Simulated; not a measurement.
# B_N in AlN (F-43m), charge +1

One charge state (+1) of a substitutional impurity in AlN (F-43m), run in a cell of 54 host atoms with 1 N taken out and 1 B put in.

Method: plane-wave PAW DFT, r2SCAN; relaxation and single points of a defect supercell at fixed charge in a uniform background.

## (1) Starting point

The cell holds 54 atoms: 27 Al, 26 N and 1 B. Cell: a = 9.269 Å, b = 9.269 Å, c = 9.269 Å, α = 60.0°, β = 60.0°, γ = 60.0°. It derives from AlN (space group F-43m). Nearest the centre at fractional (0.417, 0.417, 0.417): B28 at 0.00 Å, Al29 at 1.89 Å, Al45 at 1.89 Å, Al33 at 1.89 Å, Al27 at 1.89 Å, N30 at 3.09 Å, N24 at 3.09 Å, N12 at 3.09 Å. The cell carries charge +1.

Coordinates:

```xyz
54
Lattice="0.0000 6.5542 6.5542 6.5542 0.0000 6.5542 6.5542 6.5542 0.0000" Properties=species:S:1:pos:R:3 pbc="T T T"
Al    0.0000    0.0000    0.0000
N     1.0924    1.0924    1.0924
Al    2.1847    2.1847    0.0000
N     3.2771    3.2771    1.0924
Al    4.3695    4.3695    0.0000
N     5.4618    5.4618    1.0924
Al    2.1847    0.0000    2.1847
N     3.2771    1.0924    3.2771
Al    4.3695    2.1847    2.1847
N     5.4618    3.2771    3.2771
Al    6.5542    4.3695    2.1847
N     7.6466    5.4618    3.2771
Al    4.3695    0.0000    4.3695
N     5.4618    1.0924    5.4618
Al    6.5542    2.1847    4.3695
N     7.6466    3.2771    5.4618
Al    8.7389    4.3695    4.3695
N     9.8313    5.4618    5.4618
Al    0.0000    2.1847    2.1847
N     1.0924    3.2771    3.2771
Al    2.1847    4.3695    2.1847
N     3.2771    5.4618    3.2771
Al    4.3695    6.5542    2.1847
N     5.4618    7.6466    3.2771
Al    2.1847    2.1847    4.3695
N     3.2771    3.2771    5.4618
Al    4.3695    4.3695    4.3695
B     5.4618    5.4618    5.4618
Al    6.5542    6.5542    4.3695
N     7.6466    7.6466    5.4618
Al    4.3695    2.1847    6.5542
N     5.4618    3.2771    7.6466
Al    6.5542    4.3695    6.5542
N     7.6466    5.4618    7.6466
Al    8.7389    6.5542    6.5542
N     9.8313    7.6466    7.6466
Al    0.0000    4.3695    4.3695
N     1.0924    5.4618    5.4618
Al    2.1847    6.5542    4.3695
N     3.2771    7.6466    5.4618
Al    4.3695    8.7389    4.3695
N     5.4618    9.8313    5.4618
Al    2.1847    4.3695    6.5542
N     3.2771    5.4618    7.6466
Al    4.3695    6.5542    6.5542
N     5.4618    7.6466    7.6466
Al    6.5542    8.7389    6.5542
N     7.6466    9.8313    7.6466
Al    4.3695    4.3695    8.7389
N     5.4618    5.4618    9.8313
Al    6.5542    6.5542    8.7389
N     7.6466    7.6466    9.8313
Al    8.7389    8.7389    8.7389
N     9.8313    9.8313    9.8313
```

Screening for the image-charge correction: ε∞ = 4.64, ε0 = 8.51, computed on the host (DFPT, PBEsol, on the r2SCAN cell), and a cell off the functional's own equilibrium shifts the ionic part.

The cell's shortest repeat is 9.3 Å.

The run is spin-polarised, with the moment locked to 3 μB.

## (2) Geometry, r2SCAN

Each atom starts 0.05 Å or so off its site in a random direction: a symmetric start keeps its symmetry, and would miss off-centre moves and Jahn–Teller distortions. Forces are taken at one point at (¼, ¼, ¼). The cell holds 1 electron fewer than the neutral one, with a uniform background that keeps it neutral on the whole. The moment is locked at 3 μB to get this spin state; other moments, where tried, are runs of their own.

Contents of qp1_M3.relax/input.yaml:

```yaml
crystal:
  lattice:
    - [0.0, 6.55418986, 6.55418986]
    - [6.55418986, 0.0, 6.55418986]
    - [6.55418986, 6.55418986, 0.0]
  atoms:
    - { symbol: Al, position: [0.0, 0.0, 0.0] }
    - { symbol: "N", position: [0.08333333, 0.08333333, 0.08333333] }
    - { symbol: Al, position: [0.0, 0.0, 0.33333333] }
    - { symbol: "N", position: [0.08333333, 0.08333333, 0.41666667] }
    - { symbol: Al, position: [0.0, 0.0, 0.66666667] }
    - { symbol: "N", position: [0.08333333, 0.08333333, 0.75] }
    - { symbol: Al, position: [0.0, 0.33333333, 0.0] }
    - { symbol: "N", position: [0.08333333, 0.41666667, 0.08333333] }
    - { symbol: Al, position: [0.0, 0.33333333, 0.33333333] }
    - { symbol: "N", position: [0.08333333, 0.41666667, 0.41666667] }
    - { symbol: Al, position: [0.0, 0.33333333, 0.66666667] }
    - { symbol: "N", position: [0.08333333, 0.41666667, 0.75] }
    - { symbol: Al, position: [0.0, 0.66666667, 0.0] }
    - { symbol: "N", position: [0.08333333, 0.75, 0.08333333] }
    - { symbol: Al, position: [0.0, 0.66666667, 0.33333333] }
    - { symbol: "N", position: [0.08333333, 0.75, 0.41666667] }
    - { symbol: Al, position: [0.0, 0.66666667, 0.66666667] }
    - { symbol: "N", position: [0.08333333, 0.75, 0.75] }
    - { symbol: Al, position: [0.33333333, 0.0, 0.0] }
    - { symbol: "N", position: [0.41666667, 0.08333333, 0.08333333] }
    - { symbol: Al, position: [0.33333333, 0.0, 0.33333333] }
    - { symbol: "N", position: [0.41666667, 0.08333333, 0.41666667] }
    - { symbol: Al, position: [0.33333333, 0.0, 0.66666667] }
    - { symbol: "N", position: [0.41666667, 0.08333333, 0.75] }
    - { symbol: Al, position: [0.33333333, 0.33333333, 0.0] }
    - { symbol: "N", position: [0.41666667, 0.41666667, 0.08333333] }
    - { symbol: Al, position: [0.33333333, 0.33333333, 0.33333333] }
    - { symbol: B, position: [0.41666667, 0.41666667, 0.41666667] }
    - { symbol: Al, position: [0.33333333, 0.33333333, 0.66666667] }
    - { symbol: "N", position: [0.41666667, 0.41666667, 0.75] }
    - { symbol: Al, position: [0.33333333, 0.66666667, 0.0] }
    - { symbol: "N", position: [0.41666667, 0.75, 0.08333333] }
    - { symbol: Al, position: [0.33333333, 0.66666667, 0.33333333] }
    - { symbol: "N", position: [0.41666667, 0.75, 0.41666667] }
    - { symbol: Al, position: [0.33333333, 0.66666667, 0.66666667] }
    - { symbol: "N", position: [0.41666667, 0.75, 0.75] }
    - { symbol: Al, position: [0.66666667, 0.0, 0.0] }
    - { symbol: "N", position: [0.75, 0.08333333, 0.08333333] }
    - { symbol: Al, position: [0.66666667, 0.0, 0.33333333] }
    - { symbol: "N", position: [0.75, 0.08333333, 0.41666667] }
    - { symbol: Al, position: [0.66666667, 0.0, 0.66666667] }
    - { symbol: "N", position: [0.75, 0.08333333, 0.75] }
    - { symbol: Al, position: [0.66666667, 0.33333333, 0.0] }
    - { symbol: "N", position: [0.75, 0.41666667, 0.08333333] }
    - { symbol: Al, position: [0.66666667, 0.33333333, 0.33333333] }
    - { symbol: "N", position: [0.75, 0.41666667, 0.41666667] }
    - { symbol: Al, position: [0.66666667, 0.33333333, 0.66666667] }
    - { symbol: "N", position: [0.75, 0.41666667, 0.75] }
    - { symbol: Al, position: [0.66666667, 0.66666667, 0.0] }
    - { symbol: "N", position: [0.75, 0.75, 0.08333333] }
    - { symbol: Al, position: [0.66666667, 0.66666667, 0.33333333] }
    - { symbol: "N", position: [0.75, 0.75, 0.41666667] }
    - { symbol: Al, position: [0.66666667, 0.66666667, 0.66666667] }
    - { symbol: "N", position: [0.75, 0.75, 0.75] }
  host:
    repeats: [3, 3, 3]
    atoms:
      - { symbol: Al, position: [0.0, 0.0, 0.0] }
      - { symbol: "N", position: [0.25, 0.25, 0.25] }
total_charge: 1
basis:
  ecutwfc: 500
  xc_grid: 2
hamiltonian:
  xc: r2scan
  pseudopotentials: { kind: paw, paw: { folder: soft_1 } }
kpoints:
  mp_grid: { grid: [1, 1, 1], shift: [0.25, 0.25, 0.25] }
magnetization:
  spin_polarized: true
  initial_magnetization: 3
  spin_locking: { lock_magnetization: hard }
scf:
  occupations: { method: fixed }
  max_iter: 80
output:
  forces: true
  charged_corrections:
    epsilon: 4.64
    static_epsilon: 8.51
    defect_position: [0.416667, 0.416667, 0.416667]
relax:
  f_tol: 0.02
  max_steps: 80
  random_displacement: { amplitude: 0.05, seed: 5338 }
checkpoint:
  write: "../qp1_M3.relax.run"
  compress: false
  write_wavefunctions: true
  write_every: 100000
```

Command:

```bash
$ dft run input.yaml --threads 4 --pin off --max-ram 7536MiB --backend cpu --events-out ev --progress --plain --runs-dir out
```

Numbers of over 12 decimals in the logs are rounded to 6 here.

Log:

```text
[... repeated set-up lines and file paths are left out, and long positions are rounded to six places ...]
Warning: This run holds its total moment fixed (magnetization.spin_locking.lock_magnetization: hard) and mixes its density by anderson or broyden (scf.mixing.algorithm, typed or taken by auto). [...]
Engine: dft, aarch64-unknown-linux-gnu
Pseudopotentials: kind: paw
Pseudopotential: Al, paw, valence charge 3, recommended cutoff 500 eV (meta_gga), soft_1/Al.paw
Pseudopotential: N, paw, valence charge 5, recommended cutoff 500 eV (meta_gga), soft_1/N.paw
Pseudopotential: B, paw, valence charge 3, recommended cutoff 500 eV (meta_gga), soft_1/B.paw
Functional definition: r2SCAN
  parameter k0 = 0.174
  parameter k1 = 0.065
  parameter a1 = 4.9479
  exchange = r2scan_x(k0 = k0, k1 = k1, a1 = a1)
  correlation = r2scan_c
Crystal: 54 atoms, lattice volume = 563.102 Å³
Basis set: ecut = 500 eV, 14331 PW (Γ), exchange–correlation on 144×144×144 points (8 copies of the dense FFT grid, shifted against one another)
Bands: 162, of which v1, the nominal top of the filled ones, is band 107 counted from 1 (106 counted from 0)
Symmetry: 1 space group operations
k-points: 1
Non-local potential: Al, projectors of the file, l = 0: 2, l = 1: 2, l = 2: 1
Non-local potential: N, projectors of the file, l = 0: 2, l = 1: 2, l = 2: 1
Non-local potential: B, projectors of the file, l = 0: 2, l = 1: 2, l = 2: 1
PAW form: soft (Blöchl's): semilocal exchange-correlation on the pseudo side does not see the compensation charge
PAW frozen core: Al, regenerated for the run's functional (the file was generated under x = pbe(κ = 0.804, μ = 0.219515), c = pbe(β = 0.066725))
PAW frozen core: N, regenerated for the run's functional (the file was generated under x = pbe(κ = 0.804, μ = 0.219515), c = pbe(β = 0.066725))
PAW frozen core: B, regenerated for the run's functional (the file was generated under x = pbe(κ = 0.804, μ = 0.219515), c = pbe(β = 0.066725))
PAW one-centre angular grid: Al, 302 points (default); XC on 160 Gauss nodes
PAW one-centre angular grid: N, 302 points (default); XC on 160 Gauss nodes
PAW one-centre angular grid: B, 302 points (default); XC on 223 of its mesh's 2233 points in the sphere
Initial density: superposition of atomic densities (chi_scale 0.1, normalization cell, long waves kept (reshape's long-wave potential 0.19 eV rms))
Starting moments: Σ|m| = 3 μB on 54 of 54 sites
Initial wavefunctions: pseudopotential atomic-orbital guess
Functional: x = r2scan, c = r2scan; τ floored in thin density (d = 2e-4 eV/Å³)
SCF iter   1: F=—  HF=-24864.079683 eV  |F-HF|=—  |Δ(HF+E_count)|=         —  Δρ=7.04e-2 (↑7.04e-2 ↓6.72e-2)  dr2=1.30e2  dr2_τ=3.66e0  dr2_m=5.49e-1  M=3.000 μB ∫|m|=3.007 μB  β_m=1.20  ethr=3.10e-3  ⟨swp⟩=5.0  Hψ=1064  notcnv=0  defer=102
preconditioner: auto → Resta (q_TF=auto, 2.320 Å⁻¹)  ε∞=3.3  [insulator: Δε(μ)=0.036 eV  Ē_g=14.904 eV  n_scr=112 (ndim 8)  ℏωp=22.8 eV  f_vac=0.000  ε∞_Penn≈3.3]
spin=Collinear: Resta preconditioning applied to the charge; magnetization (m = ρ↑ − ρ↓) channel mixes plain (no charge-response kernel on spin).
SCF iter   2: F=—  HF=-24838.982524 eV  |F-HF|=—  |Δ(HF+E_count)|=    2.51e1  Δρ=3.61e-2 (↑3.61e-2 ↓3.59e-2)  dr2=3.66e1  dr2_τ=2.73e-1  dr2_m=3.31e-2  M=3.000 μB ∫|m|=3.324 μB  β_m=1.20  ethr=3.10e-3  ⟨swp⟩=3.0  Hψ=566  notcnv=0  defer=105  κ⁻¹=1.0e0(r=1)
SCF iter   3: F=—  HF=-24834.334269 eV  |F-HF|=—  |Δ(HF+E_count)|=    4.65e0  Δρ=1.80e-2 (↑1.76e-2 ↓1.80e-2)  dr2=4.43e0  dr2_τ=4.94e-2  dr2_m=2.17e-2  M=3.000 μB ∫|m|=3.331 μB  β_m=1.20  ethr=3.10e-3  ⟨swp⟩=3.0  Hψ=450  notcnv=0  defer=105  κ⁻¹=6.5e-2(r=2)
SCF iter   4: F=—  HF=-24834.956247 eV  |F-HF|=—  |Δ(HF+E_count)|=   6.22e-1  Δρ=1.21e-2 (↑1.20e-2 ↓1.21e-2)  dr2=1.71e0  dr2_τ=2.40e-2  dr2_m=1.84e-3  M=3.000 μB ∫|m|=3.273 μB  β_m=1.20  ethr=2.08e-3  ⟨swp⟩=2.0  Hψ=427  notcnv=0  defer=105  κ⁻¹=6.1e-3(r=3)
SCF iter   5: F=—  HF=-24835.124861 eV  |F-HF|=—  |Δ(HF+E_count)|=   1.69e-1  Δρ=2.70e-3 (↑1.51e-3 ↓2.70e-3)  dr2=9.36e-2  dr2_τ=2.03e-3  dr2_m=8.11e-3  M=3.000 μB ∫|m|=3.253 μB  β_m=1.20  ethr=8.02e-4  ⟨swp⟩=2.0  Hψ=390  notcnv=0  defer=105  κ⁻¹=1.2e-3(r=4)
SCF iter   6: F=—  HF=-24835.142515 eV  |F-HF|=—  |Δ(HF+E_count)|=   1.77e-2  Δρ=1.68e-3 (↑1.12e-3 ↓1.68e-3)  dr2=5.72e-2  dr2_τ=4.98e-4  dr2_m=1.19e-3  M=3.000 μB ∫|m|=3.245 μB  β_m=1.20  ethr=4.40e-5  ⟨swp⟩=2.0  Hψ=505  notcnv=0  defer=107  κ⁻¹=1.5e-4(r=5)
SCF iter   7: F=—  HF=-24835.145126 eV  |F-HF|=—  |Δ(HF+E_count)|=   2.61e-3  Δρ=6.47e-4 (↑5.63e-4 ↓6.47e-4)  dr2=4.11e-3  dr2_τ=9.38e-5  dr2_m=1.79e-4  M=3.000 μB ∫|m|=3.237 μB  β_m=1.20  ethr=2.68e-5  ⟨swp⟩=2.5  Hψ=390  notcnv=0  defer=107  κ⁻¹=3.3e-5(r=6)
SCF iter   8: F=—  HF=-24835.146360 eV  |F-HF|=—  |Δ(HF+E_count)|=   1.23e-3  Δρ=3.57e-4 (↑3.36e-4 ↓3.57e-4)  dr2=2.09e-3  dr2_τ=2.35e-5  dr2_m=3.73e-5  M=3.000 μB ∫|m|=3.242 μB  β_m=1.20  ethr=1.93e-6  ⟨swp⟩=2.0  Hψ=447  notcnv=0  defer=107  κ⁻¹=1.1e-5(r=7)
SCF iter   9: F=—  HF=-24835.146622 eV  |F-HF|=—  |Δ(HF+E_count)|=   2.62e-4  Δρ=1.63e-4 (↑1.22e-4 ↓1.63e-4)  dr2=4.02e-4  dr2_τ=4.58e-6  dr2_m=1.93e-5  M=3.000 μB ∫|m|=3.243 μB  β_m=1.20  ethr=9.83e-7  ⟨swp⟩=2.5  Hψ=388  notcnv=0  defer=107  κ⁻¹=1.2e-6(r=8)
[...]
relax step   4: F+E_penalty+E_count = -24838.53759944 eV  Δ(F+E_penalty+E_count) = -6.691e-3 eV  max|allowed force component| = 7.605e-2 eV/Å  Δτ_max = 0.0146 Å  (7 SCF iters, dr2 threshold 2.13e-6 eV, accepted)
[...]
relax step   5: F+E_penalty+E_count = -24838.53872013 eV  Δ(F+E_penalty+E_count) = -1.121e-3 eV  max|allowed force component| = 9.104e-3 eV/Å  Δτ_max = 0.0024 Å  (7 SCF iters, accepted)
NSCF: frozen V_eff on 1 k-points
the band table was solved once a step of the walk had ended and its energy, with any forces and stress, was formed, with the checks that follow a solve (1904 applications of the Hamiltonian). They found nothing against the state; [...]
iter 1 solved again at ethr=7.75e-12 eV; its pass at ethr=3.10e-3 eV (dr2=1.65e-8 eV) is discarded
SCF iter   1: F=—  HF=-24838.538720 eV  |F-HF|=—  |Δ(HF+E_count)|=         —  Δρ=1.06e-6 (↑1.06e-6 ↓1.04e-6)  dr2=1.64e-8  dr2_τ=1.79e-10  dr2_m=3.84e-10  M=3.000 μB ∫|m|=3.213 μB  β_m=1.20  ethr=7.75e-12  ⟨swp⟩=1.0  Hψ=906  notcnv=0
SCF iter   2: F=-24838.538720 eV  HF=-24838.538720 eV  |F-HF|=2.94e-9  |Δ(HF+E_count)|=   3.85e-9  Δρ=7.48e-7 (↑7.48e-7 ↓7.37e-7)  dr2=8.70e-9  dr2_τ=7.85e-11  dr2_m=2.39e-11  M=3.000 μB ∫|m|=3.213 μB  ethr=7.70e-12  ⟨swp⟩=2.5  Hψ=546  notcnv=0
SCF 6 converged in 2 iterations: F = -24838.538720 eV  dr2 = 8.70e-9
NSCF: frozen V_eff on 1 k-points
the band table was solved once a step of the walk had ended and its energy, with any forces and stress, was formed, with the checks that follow a solve (1271 applications of the Hamiltonian). They found nothing against the state; [...]
SCF converged after 2 iterations
Stability not checked: this state was not tested for a lower state beside it, because the mixer in use, unlike msr1, does not test its closes by its own steps (another_mixer; see scf.mixing.algorithm and scf.lower_state_search)
Magnetization: 3.0000 μB (108.0000 up, 105.0000 down)
Absolute magnetization: 3.2188 μB (∫|ρ↑−ρ↓|, with the PAW one-centre terms)
Spin contamination: 0.0117 ħ² per cell (⟨S²⟩ above its minimum at these occupations)
Per-site moments (μB) at R_I (Å): [(-4.854688379471144e-7, 0.779498), (-0.00224413, 0.777415), (0.00183114, 0.774599), [... 51 left out ...]
Free energy (F): -24838.538720 eV
Harris-Foulkes:  -24838.538720 eV  (|F-HF|=2.94e-9)
Internal energy: -24838.538720 eV  (E = F + TS)
E sigma→0 (E₀):  -24838.538720 eV
Fermi energy:    7.359540 (↑ 7.359540, ↓ 6.653654) eV
--- Per-component energies (eV) ---
  E_band       = 317.728888
  E_kinetic    = 4175.864006
  E_local      = -5589.157948  (includes V_loc(G=0)·N_el)
  E_nonlocal   = 1152.427144
  E_hartree    = 2093.442776
  E_xc         = -2563.454521
  E_vxc        = -3127.451710  (∫ρ·V_xc dr)
  E_paw        = -16285.432870  (= ΣΔE_a)
  E_vpaw       = -646.932428  (= ΣTr[D̂ρ^β])
  E_aug_tail   = -0.000196  (compensation charges beyond the density's cutoff)
  E_vtau       = 166.095049  (kinetic-family band-sum trace: ∫τ·v_τ [+ j·A + Jᵃ·Aᵃ] dr)
  E_ewald      = -7819.817066
  E_core_change = -2.410046  (= ΣΔE_core)
  E_smearing   = -0.000000  (= −TS)
  E_closure    = -0.000000  (closes the sum)
  E_deformation_potential = 17.244587  (in the stress; not in F)
  Σ components = -24838.538720   (vs F -24838.538720, Δ=0.00e0)
--- Forces (eV/Å), atoms counted from 1 ---
  atom   1  Al     0.00424648     0.00184871     0.00201133
  atom   2  N     -0.00338996    -0.00135045    -0.00424391
  [... 9 atoms left out ...]
  atom  12  N     -0.00285212     0.00125822    -0.00245399
  [... 3 atoms left out ...]
  atom  16  N     -0.00348439    -0.00043022    -0.00148741
  [... 10 atoms left out ...]
  atom  27  Al    -0.00002044    -0.00897404    -0.00302540
  atom  28  B     -0.00709120     0.00333321    -0.00115884
  atom  29  Al     0.00257404    -0.00520466     0.00539432
  atom  30  N     -0.00103480     0.00213914    -0.00406118
  [... 2 atoms left out ...]
  atom  33  Al     0.00079412     0.00462624     0.00125899
  atom  34  N     -0.00204640     0.00105798    -0.00120422
  [... 10 atoms left out ...]
  atom  45  Al     0.00267391    -0.00098826     0.00445974
  atom  46  N     -0.00390498     0.00275439    -0.00139002
  [... 8 atoms left out ...]
  max |Σ_I F_I| component: 6.63e-3 eV/Å
--- Charged-cell corrections in eV (Makov–Payne, q = +1.000 e, ε = 8.510) ---
  F (periodic)     = -24838.538720  (uncorrected; the corrections below are reported, never added to it)
  E_corr1          = +0.295917  (monopole, q²α_M/2εL)
  F Makov-Payne    = -24838.242803  (F + E_corr1; no measured alignment; for a localised charge, not one spread in a band: unchecked)
  no potential alignment in this run, which stands beside a crystal: run the host's input off dft write-host-input, and read the two finished runs by dft place-levels (neither reads a slab, a wire or a sheet, whose cell leaves a vacuum)
--- Band table (eV) ---
  k-point 0 ↑: bands = ["-8.9284", "-8.2135", "-7.8619", "-7.8617", [... 154 left out ...] "18.0713", "18.4090", "18.7438", "18.7447"]
  k-point 0 ↓: bands = ["-8.8814", "-8.1613", "-7.7912", "-7.7910", [... 154 left out ...] "18.2010", "18.5633", "18.7986", "18.7994"]
--- Relaxed structure (5 steps of the walk, 5 accepted, 0 SCFs on fresh bases) ---
  F+E_penalty+E_count = -24838.53872013 eV   max|allowed force component| = 9.104e-3 eV/Å
  atoms:
    - { symbol: Al, position: [0.000250, -0.000321, -0.000770] }
    - { symbol: N, position: [0.084106, 0.083566, 0.083090] }
    [... 9 atoms left out ...]
    - { symbol: N, position: [0.080527, 0.417204, 0.752071] }
    [... 3 atoms left out ...]
    - { symbol: N, position: [0.080461, 0.752550, 0.416756] }
    [... 10 atoms left out ...]
    - { symbol: Al, position: [0.324960, 0.324406, 0.324002] }
    - { symbol: B, position: [0.417262, 0.417084, 0.416524] }
    - { symbol: Al, position: [0.325017, 0.324456, 0.692710] }
    - { symbol: N, position: [0.417616, 0.417089, 0.752196] }
    [... 2 atoms left out ...]
    - { symbol: Al, position: [0.324925, 0.693217, 0.324007] }
    - { symbol: N, position: [0.417566, 0.752686, 0.416617] }
    [... 10 atoms left out ...]
    - { symbol: Al, position: [0.693487, 0.324537, 0.324097] }
    - { symbol: N, position: [0.753131, 0.417099, 0.416631] }
    [... 8 atoms left out ...]
```

It took 1.7 min on 4 threads of Arm Neoverse V1, shared host; peak memory 1.8 GiB; 6.7 min of CPU time.

The steps of the relaxation:

| step | energy less that of the first step (eV) | largest force component (eV/Å) |
| --- | --- | --- |
| 1 | 0.0000 | 3.6919 |
| 2 | -2.5706 | 1.8462 |
| 3 | -3.3842 | 0.1846 |
| 4 | -3.3909 | 0.0760 |
| 5 | -3.3920 | 0.0091 |

The atoms that moved most (Å, from the sites as typed, ahead of the random displacement, the mean shift of all atoms taken out):

| atom | dx | dy | dz | length |
| --- | --- | --- | --- | --- |
| Al27 | -0.117 | -0.116 | -0.117 | 0.202 |
| Al33 | 0.116 | -0.117 | 0.116 | 0.201 |
| Al29 | 0.116 | 0.116 | -0.116 | 0.201 |
| Al45 | -0.115 | 0.115 | 0.115 | 0.199 |
| N30 | 0.020 | 0.020 | 0.006 | 0.029 |
| N34 | 0.020 | 0.005 | 0.020 | 0.029 |
| N46 | 0.006 | 0.020 | 0.020 | 0.029 |
| N16 | 0.020 | -0.019 | -0.005 | 0.028 |

The largest force component ends at 0.0091 eV/Å, within the tolerance of 0.02 eV/Å. The energy fell by 3.39 eV, counted from the randomly displaced start.

Neighbours of B28 at the end:

| atom | distance (Å) |
| --- | --- |
| Al33 | 2.090 |
| Al29 | 2.090 |
| Al45 | 2.091 |
| Al27 | 2.100 |
| N34 | 3.113 |
| N30 | 3.113 |
| N46 | 3.114 |
| N16 | 3.116 |
| N12 | 3.116 |
| N32 | 3.116 |
| N10 | 3.117 |
| N24 | 3.117 |
| N26 | 3.117 |
| N44 | 3.117 |
| N22 | 3.118 |
| N40 | 3.118 |

(Part 1 of 2 ends here.)

[Logs are printed without paths, hosts, clocks, repeated set-up lines and the standing remarks that a program may print on its own settings, such as how far it seeks lower states.]

[Hosts, paths, dates, database ids (printed as entryN), source tags and the programs' standing remarks are cut or masked in the printed files.]

[A defect's name tells the site on which it was built; relaxed atoms can leave that site.]

[For some hosts the program warned that the k-mesh of the response run may be too coarse for force constants and the static dielectric constant; such warnings are not shown here.]
